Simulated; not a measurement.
# Electronic dielectric constant of P3_121 B₂O₃ from that of the denser Cmc2_1 form: three density rules

A refractive index is often known for one polymorph of an oxide and wanted for another whose density is known but whose optical constants are not. Boron oxide makes this a severe test. In the dense Cmc2_1 form each boron atom has four oxygen neighbours; in the P3_121 form it has three. We ask what the Lorentz-Lorenz, Drude and Gladstone-Dale rules predict for the P3_121 form, starting from the dielectric constant of the Cmc2_1 form.

## From the dipole to the dielectric constant

Let each formula unit occupy a volume $V$ and carry an electronic polarisability $\alpha$. The ions are held fixed, and the frequency lies well below electronic absorption. In Gaussian units the polarisation is

$$P=\frac{\alpha}{V}E_{loc},\qquad E_{loc}=E+bP .$$

The first approximation is to treat the crystal as a set of separate, isotropic dipoles.

To find $b$, we cut a sphere around one dipole. The medium outside is taken as continuous and leaves a charge density $-P\cos\theta$ on the cavity wall. Its field at the centre, along $P$, is

$$2\pi P\int_0^{\pi}\cos^2\theta\,\sin\theta\,d\theta=\frac{4\pi}{3}P .$$

The dipoles inside the sphere contribute a sum of terms $(3z^2-r^2)/r^5$. With cubic symmetry the averages of $x^2$, $y^2$ and $z^2$ are equal and the sum vanishes, so $b=4\pi/3$. Neither form of B₂O₃ is cubic, so here this is the second approximation. If the electrons are spread so evenly that they feel only the average field, $b=0$.

Solving for $P$ and using $\varepsilon=1+4\pi P/E$ gives

$$\varepsilon-1=\frac{4\pi\alpha/V}{1-b\alpha/V}.$$

For $b=4\pi/3$ this rearranges to the Lorentz-Lorenz relation, and for $b=0$ to the Drude form:

$$\frac{\varepsilon-1}{\varepsilon+2}=\frac{4\pi\alpha}{3V},\qquad \varepsilon-1=\frac{4\pi\alpha}{V}.$$

The third approximation is that $\alpha$ does not change with density. Then $V(\varepsilon-1)/(\varepsilon+2)$ is constant in the first case and $V(\varepsilon-1)$ in the second. The Gladstone-Dale rule, that $V(n-1)$ is constant with $n=\sqrt{\varepsilon}$, is empirical.

With $\rho\propto1/V$, differentiation gives for $d\varepsilon/d\ln\rho$

$$\frac{(\varepsilon-1)(\varepsilon+2)}{3},\qquad \varepsilon-1,\qquad 2n(n-1)$$

for Lorentz-Lorenz, Drude and Gladstone-Dale respectively. All three reduce to $\varepsilon-1$ when $\varepsilon$ is close to 1, and all make $\varepsilon$ rise under compression.

If instead $\alpha\propto V^\Lambda$, then $\alpha/V\propto V^{\Lambda-1}$. The fixed dipole is $\Lambda=0$; at $\Lambda=1$ the dielectric constant does not depend on volume.

## The two forms of B₂O₃

Index 1 denotes the Cmc2_1 form and index 2 the P3_121 form. Starting structures of one or more of the runs came from the Crystallography Open Database and the Materials Project.

| quantity | symbol | value | unit | origin |
| --- | --- | --- | --- | --- |
| volume per formula unit, known form | $V_1$ | 37.31 | Å³ | from the cell |
| electronic dielectric constant there, mean of the principal values (field response with local fields) | $\varepsilon_1$ | 3.032 | – | computed [1] |
| volume per formula unit, this form | $V_2$ | 45.26 | Å³ | from the cell |
| computed constant at the second volume, used only to infer the change of polarisability | $\varepsilon_2$ | 2.894 | – | computed [1] |
| origin of the two cells | $\text{cells}$ | relaxed in the database; measured (diffraction) | – | structures |

[1] Computed: unnamed code, dielectric response by perturbation theory, LDA, plane waves, PAW; PAW set soft_1.

Both volumes refer to one formula unit, so the density ratio is

$$\frac{\rho_2}{\rho_1}=\frac{V_1}{V_2}=\frac{37.31}{45.26}=0.8243 .$$

**Lorentz-Lorenz.** The factor for the known form is

$$x_1=\frac{\varepsilon_1-1}{\varepsilon_1+2}=\frac{3.032-1}{3.032+2}=0.4038 .$$

It scales with density, and the relation is then inverted:

$$x_2=0.4038\times0.8243=0.3329,$$

$$\varepsilon_{LL}=\frac{1+2x_2}{1-x_2}=\frac{1+2\times0.3329}{1-0.3329}=2.497 .$$

**Drude.**

$$\varepsilon_D=1+(3.032-1)\times0.8243=2.675 .$$

**Gladstone-Dale.** With $\sqrt{3.032}-1=0.7413$,

$$\varepsilon_{GD}=(1+0.7413\times0.8243)^2=(1+0.6110)^2=2.595 .$$

These are the three predictions. The computed $\varepsilon_2$ has not entered them. It is used now to find how the polarisability would have to change within the Lorentz-Lorenz picture:

$$\alpha_1=\frac{3V_1x_1}{4\pi}=\frac{3\times37.31\times0.4038}{4\pi}=3.597\ \text{Å}^3,$$

$$\alpha_2=\frac{3V_2}{4\pi}\,\frac{\varepsilon_2-1}{\varepsilon_2+2}=\frac{3\times45.26}{4\pi}\times\frac{2.894-1}{2.894+2}=4.182\ \text{Å}^3,$$

$$\Lambda=\frac{\ln(\alpha_2/\alpha_1)}{\ln(V_2/V_1)}=\frac{\ln(4.182/3.597)}{\ln(45.26/37.31)}=\frac{0.1507}{0.1932}=0.78 .$$

This exponent is a fit to two points. Putting it back into the relation would return $\varepsilon_2$ by construction.

| step | symbol | value | unit |
| --- | --- | --- | --- |
| ratio of densities | $\rho_2/\rho_1$ | 0.8243 | – |
| Clausius-Mossotti factor at the first volume | $x_1$ | 0.4038 | – |
| scaled factor | $x_2$ | 0.3329 | – |
| Lorentz-Lorenz prediction | $\varepsilon_{LL}$ | 2.497 | – |
| Drude-form prediction | $\varepsilon_D$ | 2.675 | – |
| Gladstone-Dale prediction | $\varepsilon_{GD}$ | 2.595 | – |
| polarisability at the first volume | $\alpha_1$ | 3.597 | Å³ |
| polarisability implied at the second volume | $\alpha_2$ | 4.182 | Å³ |
| exponent of the polarisability | $\Lambda$ | 0.78 | – |

| quantity | by hand | reference | unit | hand value less reference |
| --- | --- | --- | --- | --- |
| Lorentz-Lorenz, against the calculation at the second volume | 2.497 | 2.894 (a) | – | −0.397 (−13.7 %) |
| Drude form, against the calculation at the second volume | 2.675 | 2.894 (a) | – | −0.22 (−7.6 %) |
| Gladstone-Dale, against the calculation at the second volume | 2.595 | 2.894 (a) | – | −0.299 (−10.3 %) |

(a) Full calculation, as in [1].

## What the miss says about boron oxide

The reference is a calculation in the local-density approximation (LDA), at the same level as the input $\varepsilon_1$. The comparison therefore tests the transfer from one density to the other, not the absolute dielectric constant.

All three rules give the right sign of the change but far too much of it. The computed constant falls by 0.138 from the dense to the open form. Lorentz-Lorenz predicts a fall of 0.535, almost four times as large, and even the Drude form predicts 0.357. Assuming no change at all would have been closer than any of the rules.

The choice of local field cannot repair this. For fixed $\alpha$ and a common $b$, write $\chi=P/E$. The general relation gives $1/\chi=V/\alpha-b$, and hence

$$\frac{1}{\chi_2}=\frac{V_2}{V_1}\frac{1}{\chi_1}+b\left(\frac{V_2}{V_1}-1\right).$$

Since $V_2>V_1$, any positive $b$ lowers the predicted $\varepsilon_2$. The Drude value is thus the highest that a fixed dipole allows with $b\ge0$, and it is still 0.22 too low. Either $\alpha$ or the local-field factor must differ between the forms; the fitted $\Lambda$ puts the whole difference into $\alpha$.

LDA usually makes the electronic response too large, but an error factor shared by both forms in $\varepsilon-1$ cancels in the Drude comparison. To explain that miss, the overestimate would have to be greater by about 13 % in the open form than in the dense one. That is unlikely for two wide-gap forms of the same oxide. A separate error of 0.03 in $\varepsilon_2$ would move $\Lambda$ by only about 0.05.

The change of polarisability can also be read as a change of binding. If $N$ valence electrons per formula unit are held by springs of frequency $\omega_0$, then $\alpha=Ne^2/(m\omega_0^2)$, and with $b=0$ the product $V(\varepsilon-1)$ varies as $1/\omega_0^2$. The 13 % excess then corresponds to an average excitation energy $\hbar\omega_0$ about 6 % lower in the open form. The full calculations point the same way: their band gap is smaller in the open form, by roughly 2 eV.

The likely origin is the coordination of oxygen. Two boron atoms with three bonds each give six bonds to three oxygen atoms, or two per oxygen. With four bonds each they give eight, so that some oxygen atoms must bind more than two borons. More boron neighbours confine the oxygen electrons more tightly and lower their polarisability. The B–O bonds are on average longer in the tetrahedra than in the triangles, which by itself should act the other way, so the number of neighbours and the closer packing appear to outweigh bond length. This assignment is argued from the structures; two points cannot separate the effect of coordination from that of volume.

For the same reason, $\Lambda=0.78$ describes the step between these two forms and should not be used for the compression of either one. Within the Lorentz-Lorenz picture, the larger polarisability of the open form offsets nearly four fifths of the effect of its lower density.

Measured cost of this study's runs, whether or not they are used above (dielectric response, LDA, B2O3, cutoff 420 eV), all on 1 × NVIDIA H100 80GB HBM3 (shared by up to 6 runs) with 3 threads of AMD EPYC 7R13 (Zen 3), shared host:

| atoms | k-mesh | wall time |
| --- | --- | --- |
| 10 | 6×6×6 | 32 s |
| 15 | 6×6×4 | 36 s |
